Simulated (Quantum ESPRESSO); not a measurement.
# Angle-resolved view of the (211) face of fcc Al (24-atom slab), part 2 of 2

Wanted: the bands by layer, the work function or ionisation potential, and valence spectra of the (211) face of fcc Al (24-atom slab).

Quantum ESPRESSO 7.5; DFT, PBEsol, plane waves, ultrasoft GBRV pseudopotentials, scalar-relativistic.

So far, work function, upper face (eV): step 4 (planar potential and vacuum level) 4.22.

**6. Bands by layer**

The bands are solved at chosen points on the fixed potential, and their plane-wave coefficients give each state's share by layer.

File bands.in:

```
&control
  calculation = 'bands'
  prefix = 'pes'
  outdir = './tmp'
  pseudo_dir = './pp'
  verbosity = 'high'
/
&system
  ibrav = 0
  nat = 24
  ntyp = 1
  ecutwfc = 40.0
  ecutrho = 200.0
  occupations = 'smearing'
  nbnd = 59
  smearing = 'fd'
  degauss = 0.00367
/
&electrons
  conv_thr = 1.4e-07
  mixing_beta = 0.3
  electron_maxstep = 120
  mixing_mode = 'local-TF'
  diago_full_acc = .true.
/
ATOMIC_SPECIES
Al 26.9815 al_pbesol_v1.uspp.F.UPF
CELL_PARAMETERS angstrom
 2.863506460 0.000000000 0.000000000
 -5.727012930 7.014130450 0.000000000
 0.000000000 0.000000000 35.012331210
ATOMIC_POSITIONS crystal
Al 0.039921150 0.519960570 0.771050290
Al 0.876582350 0.188291180 0.747734370
Al 0.709766350 0.854883180 0.724804510
Al 0.540564140 0.520282070 0.700484740
Al 0.375854820 0.187927410 0.676873600
Al 0.207713020 0.853856510 0.653416840
Al 0.041783950 0.520891980 0.629923760
Al 0.875000000 0.187500000 0.606242690
Al 0.708333330 0.854166670 0.582633200
Al 0.541666670 0.520833330 0.559023710
Al 0.375000000 0.187500000 0.535414230
Al 0.208333330 0.854166670 0.511804740
Al 0.041666670 0.520833330 0.488195260
Al 0.875000000 0.187500000 0.464585770
Al 0.708333330 0.854166670 0.440976290
Al 0.541666670 0.520833330 0.417366800
Al 0.375000000 0.187500000 0.393757310
Al 0.208215410 0.854107710 0.370076240
Al 0.042286300 0.521143150 0.346583160
Al 0.874145180 0.187072590 0.323126410
Al 0.709436420 0.854718210 0.299515250
Al 0.540234120 0.520117060 0.275195490
Al 0.373417670 0.186708830 0.252265620
Al 0.210078440 0.855039220 0.228949720
K_POINTS crystal
35
 0.50000000 0.00000000 0.00000000 1
 0.45000000 0.00000000 0.00000000 1
 0.40000000 0.00000000 0.00000000 1
 0.35000000 0.00000000 0.00000000 1
 0.30000000 0.00000000 0.00000000 1
 0.25000000 0.00000000 0.00000000 1
 ! [... 27 more points ...]
 0.37500000 -0.37500000 0.00000000 1
 0.43750000 -0.43750000 0.00000000 1
```

The run is started by

```console
OMP_NUM_THREADS=1 mpirun -n 4 pw.x -nk 4 -in bands.in > bands.out
```

The job ended after 4.7 min (4 MPI ranks of Arm Neoverse V2, shared host).

A(k,E), total over k along the path and E. Zero: Fermi level.

Values in eV⁻¹, 12 rows by 16 columns, each cell a mean:
```
 5.9  6.2  5.6  3.7  4.6  2.8  6.5  7.6  5.8  5.9  4.6  3.6  5.4  4.4  5.8  8.3
 5.9  6.7  5.4  2.9  4.0  3.1  9.0  7.4  6.9  6.1  3.4  2.9  4.5  4.9  5.9 10.6
 5.2  6.3  5.6  4.3  4.5  3.1  5.0  6.5  6.0  4.9  3.3  4.1  4.1  5.0  6.3  5.6
 6.8  6.5  4.5  3.5  1.9  3.4  4.4  5.2  4.9  6.1  3.8  3.1  1.5  2.7  7.6  5.6
 5.7  6.7  5.1  4.0  2.7  4.1  4.3  5.1  4.5  3.9  4.3  3.9  2.8  3.2  4.2  5.4
 6.9  5.3  5.3  2.2  2.4  4.0  4.3  6.4  4.4  3.0  3.6  3.2  2.4  2.1  5.5  5.1
10.8  5.9  3.9  3.4  2.2  3.4  4.2  6.4  4.6  2.9  5.8  3.1  2.3  2.6  3.9  4.4
 5.0  3.5  3.5  2.7  2.8  3.3  6.1  5.6  3.4  4.0  4.2  2.9  3.0  3.4  3.5  5.7
 4.0  2.3  2.1  3.1  2.8  3.9  5.5  4.3  4.5  3.7  1.9  3.1  2.6  2.8  3.1  5.2
 3.2  2.8  1.7  3.9  3.3  2.7  5.9  4.1  4.8  3.0  2.5  3.7  3.0  3.5  2.7  5.9
 3.0  2.6  2.2  3.4  3.6  2.6  1.5  2.8  2.6  2.2  2.0  3.3  3.8  4.2  2.5  2.8
 1.3  3.1  2.5  2.5  4.0  2.0  0.8  1.7  1.6  2.8  2.1  2.3  4.4  3.2  3.7  1.2
```
Columns: k along the path (Å⁻¹) from 0 to 4.78 (not evenly spaced); rows upwards: E (eV) from -7.7 to 1.61.

A(k,E), top over k along the path and E. Zero: Fermi level.

Ten even steps from '0' (0.01 eV⁻¹) to '9' (1.95 eV⁻¹), each cell a mean:
```
665563334232886463632335453588
656455456423975656644356456679
365653332336967566312332335469
777752232231767734522232335668
335663444333454654333344455644
677764422432556446533421126675
553532221223445544344221124644
545655313244254344523413234451
656434343334535331354343441456
665433432453246543133531104541
755362023124554322443123232455
965423322222356423364222332333
653313221335554332234321202345
143033123235445422311023243244
531202432322742343344432212137
132111222334543323203222223125
422112322121642342111223341125
313201343420322322122442222233
211231122223022132101213442230
123201344210012112232243312320
012332133222001011212234332310
001312212111001113221122223310
```
Columns: k along the path (Å⁻¹) from 0 to 4.78 (not evenly spaced); rows upwards: E (eV) from -7.7 to 1.61.

A(k,E), middle over k along the path and E. Zero: Fermi level.

Values in eV⁻¹, 12 rows by 16 columns, each cell a mean:
```
1.4 1.8 1.5 0.9 1.2 0.8 1.9 2.1 1.7 1.8 1.3 0.9 1.5 1.1 1.6 2.3
1.6 1.8 1.6 0.8 1.3 0.8 2.7 2.1 2.1 1.7 0.9 0.7 1.4 1.5 1.6 3.2
1.4 1.7 1.4 1.2 1.3 0.8 1.5 1.8 1.7 1.5 0.9 1.2 1.3 1.5 1.7 1.7
2.1 1.9 1.2 1.0 0.6 0.9 1.2 1.5 1.3 1.8 0.8 0.8 0.4 0.8 2.3 1.6
1.5 2.1 1.6 1.1 0.6 1.1 1.2 1.4 1.3 1.1 1.2 1.1 0.7 0.7 1.2 1.6
2.1 1.6 1.5 0.6 0.5 1.0 1.3 1.9 1.4 0.9 1.1 0.9 0.5 0.5 1.7 1.4
3.4 1.7 1.3 0.9 0.5 1.1 1.2 1.9 1.4 0.8 1.8 0.8 0.6 0.7 1.2 1.3
1.6 1.2 1.0 0.7 0.8 1.0 1.8 1.7 0.9 1.1 1.2 0.8 0.9 0.9 1.1 1.6
1.2 0.7 0.6 0.9 0.8 1.1 1.7 1.4 1.4 1.2 0.6 0.9 0.8 0.8 0.9 1.7
1.0 0.8 0.5 1.2 0.9 0.8 2.0 1.2 1.5 0.9 0.7 1.1 0.8 1.0 0.7 1.9
1.1 0.8 0.6 1.0 1.0 0.8 0.5 1.1 0.9 0.7 0.6 1.0 1.1 1.3 0.7 0.9
0.5 1.0 0.6 0.8 1.3 0.6 0.3 0.6 0.5 0.8 0.6 0.7 1.4 1.1 1.1 0.5
```
Columns: k along the path (Å⁻¹) from 0 to 4.78 (not evenly spaced); rows upwards: E (eV) from -7.7 to 1.61.

Peaks of A(k,E) at the labelled points: for each region the eleven nearest the zero at most, each over 6 % of that point's highest, and the highest may be left out; weight and spread sum the levels within three half widths or 0.3 eV, so near peaks share levels. Peaks of the spectral function, the first 40 of 158 rows:

| point | weight on | E (eV) | A (1/eV) | weight near the peak | rms spread of levels (eV) |
| --- | --- | --- | --- | --- | --- |
| (½,0) | total | -1.8 | 13.21 | 2 | 0 |
| (½,0) | total | -1.46 | 13.45 | 4 | 0.14 |
| (½,0) | total | -1.18 | 13.4 | 4 | 0.14 |
| (½,0) | total | -0.84 | 14.22 | 4 | 0.087 |
| (½,0) | total | -0.68 | 13.92 | 4 | 0.087 |
| (½,0) | total | -0.08 | 13.36 | 2 | 0 |
| (½,0) | total | 0.28 | 15.33 | 4 | 0.052 |
| (½,0) | total | 0.36 | 15.34 | 4 | 0.052 |
| (½,0) | total | 1 | 13.32 | 4 | 0.13 |
| (½,0) | total | 1.26 | 13.34 | 4 | 0.13 |
| (½,0) | total | 1.66 | 12.99 | 2 | 0 |
| (½,0) | top | -1.8 | 2.87 | 0.438 | 0 |
| (½,0) | top | -1.46 | 2.66 | 0.712 | 0.139 |
| (½,0) | top | -1.18 | 2.136 | 0.712 | 0.139 |
| (½,0) | top | -0.84 | 2.462 | 0.696 | 0.087 |
| (½,0) | top | -0.68 | 2.439 | 0.696 | 0.087 |
| (½,0) | top | -0.08 | 2.789 | 0.421 | 0 |
| (½,0) | top | 0.28 | 2.619 | 0.703 | 0.052 |
| (½,0) | top | 0.36 | 2.801 | 0.703 | 0.052 |
| (½,0) | top | 1 | 3 | 0.844 | 0.13 |
| (½,0) | top | 1.26 | 2.63 | 0.844 | 0.13 |
| (½,0) | top | 1.66 | 3.48 | 0.54 | 0 |
| (½,0) | middle | -1.8 | 2.973 | 0.443 | 0 |
| (½,0) | middle | -1.46 | 3.461 | 1.088 | 0.14 |
| (½,0) | middle | -1.18 | 3.865 | 1.088 | 0.14 |
| (½,0) | middle | -0.84 | 5.235 | 1.297 | 0.085 |
| (½,0) | middle | -0.68 | 3.854 | 1.297 | 0.085 |
| (½,0) | middle | -0.08 | 3.993 | 0.6 | 0 |
| (½,0) | middle | 0.28 | 4.196 | 1.105 | 0.052 |
| (½,0) | middle | 0.36 | 4.281 | 1.105 | 0.052 |
| (½,0) | middle | 1 | 3.101 | 0.94 | 0.13 |
| (½,0) | middle | 1.26 | 3.167 | 0.94 | 0.13 |
| (½,0) | middle | 1.66 | 2.329 | 0.354 | 0 |
| Γ | total | -1.72 | 6.765 | 2 | 0.15 |
| Γ | total | -1.42 | 6.662 | 1 | 0 |
| Γ | total | -0.48 | 6.833 | 2 | 0.116 |
| Γ | total | -0.26 | 6.959 | 3 | 0.189 |
| Γ | total | -0.02 | 6.952 | 2 | 0.115 |
| Γ | total | 0.58 | 13.65 | 5 | 0.123 |
| Γ | total | 0.82 | 16.58 | 5 | 0.123 |

States with weight above 0.08 nearest the zero at (½,0) of the zone, within the window kept, -8.0 to 1.7 eV (levels that the program groups as degenerate share a row):

| E (eV) | weight, total | weight, top | weight, middle |
| --- | --- | --- | --- |
| -1.47 | 2.00 | 0.40 | 0.51 |
| -1.19 | 2.00 | 0.31 | 0.58 |
| -0.84 | 2.00 | 0.35 | 0.76 |
| -0.67 | 2.00 | 0.35 | 0.54 |
| -0.08 | 2.00 | 0.42 | 0.60 |
| 0.27 | 2.00 | 0.33 | 0.54 |
| 0.37 | 2.00 | 0.37 | 0.56 |
| 0.99 | 2.00 | 0.45 | 0.46 |
| 1.25 | 2.00 | 0.39 | 0.48 |
| 1.65 | 2.00 | 0.54 | 0.35 |

States with weight above 0.08 nearest the zero at (0,½) of the zone, within the window kept, -8.0 to 1.7 eV (levels that the program groups as degenerate share a row):

| E (eV) | weight, total | weight, top | weight, middle |
| --- | --- | --- | --- |
| -1.71 | 1.00 | 0.22 | 0.26 |
| -1.46 | 1.00 | 0.29 | 0.17 |
| -1.15 | 1.00 | 0.21 | 0.26 |
| -0.94 | 1.00 | 0.21 | 0.25 |
| -0.44 | 1.00 | 0.17 | 0.28 |
| -0.41 | 1.00 | 0.25 | 0.20 |
| 0.49 | 1.00 | 0.14 | 0.36 |
| 0.57 | 1.00 | 0.22 | 0.26 |
| 0.66 | 1.00 | 0.20 | 0.23 |
| 1.06 | 1.00 | 0.18 | 0.31 |

States with weight above 0.08 nearest the zero at (½,½) of the zone, within the window kept, -8.0 to 1.7 eV (levels that the program groups as degenerate share a row):

| E (eV) | weight, total | weight, top | weight, middle |
| --- | --- | --- | --- |
| -0.81 | 2.00 | 0.37 | 0.52 |
| -0.41 | 2.00 | 0.24 | 0.80 |
| -0.10 | 2.00 | 0.24 | 0.48 |
| 0.23 | 2.00 | 0.38 | 0.48 |
| 0.34 | 2.00 | 0.31 | 0.57 |
| 0.43 | 2.00 | 0.18 | 0.94 |
| 0.59 | 2.00 | 0.24 | 0.93 |
| 0.76 | 2.00 | 0.41 | 0.29 |
| 0.84 | 2.00 | 0.40 | 0.45 |
| 1.08 | 2.00 | 0.41 | 0.54 |

**7. Summary of results**

| Item | Value |
| --- | --- |
| work function | 4.22 eV |

What this shows: The Fermi level of the (211) face of fcc Al (24-atom slab) lies 4.22 eV below the vacuum. Only the strongest levels a point were stored, too few to count surface states. At 21.2 eV the valence spectrum has its highest listed peaks within 10.8 eV at 0.5 eV (Al 3s), 1.4 eV (Al 3s), 2.5 eV (Al 3s), 3.5 eV (Al 3s) and 4.6 eV (Al 3s). At 1486.7 eV the valence spectrum has its highest listed peaks within 11.1 eV at 0.5 eV (Al 3s), 2.5 eV (Al 3s), 3.6 eV (Al 3s) and 4.6 eV (Al 3s). The shell named is the one with most of the intensity, cross sections included, not always the one with most states there. In the main run, from 1486.7 eV towards hard X-rays the Al 3s share grows by 11 points, as its cross section falls more slowly with photon energy than those of the shells it gains on.

[Logs are printed without paths, hosts, clocks, repeated set-up lines and the standing remarks that a program may print on its own settings, such as how far it seeks lower states.]

[Hosts, paths, dates, database ids (printed as entryN), source tags and the programs' standing remarks are cut or masked in the printed files.]

[Maps of the electrostatic potential energy from the unnamed code leave out the sawtooth potential of an applied field or a dipole correction, so their vacuum need not be flat; work functions include it.]
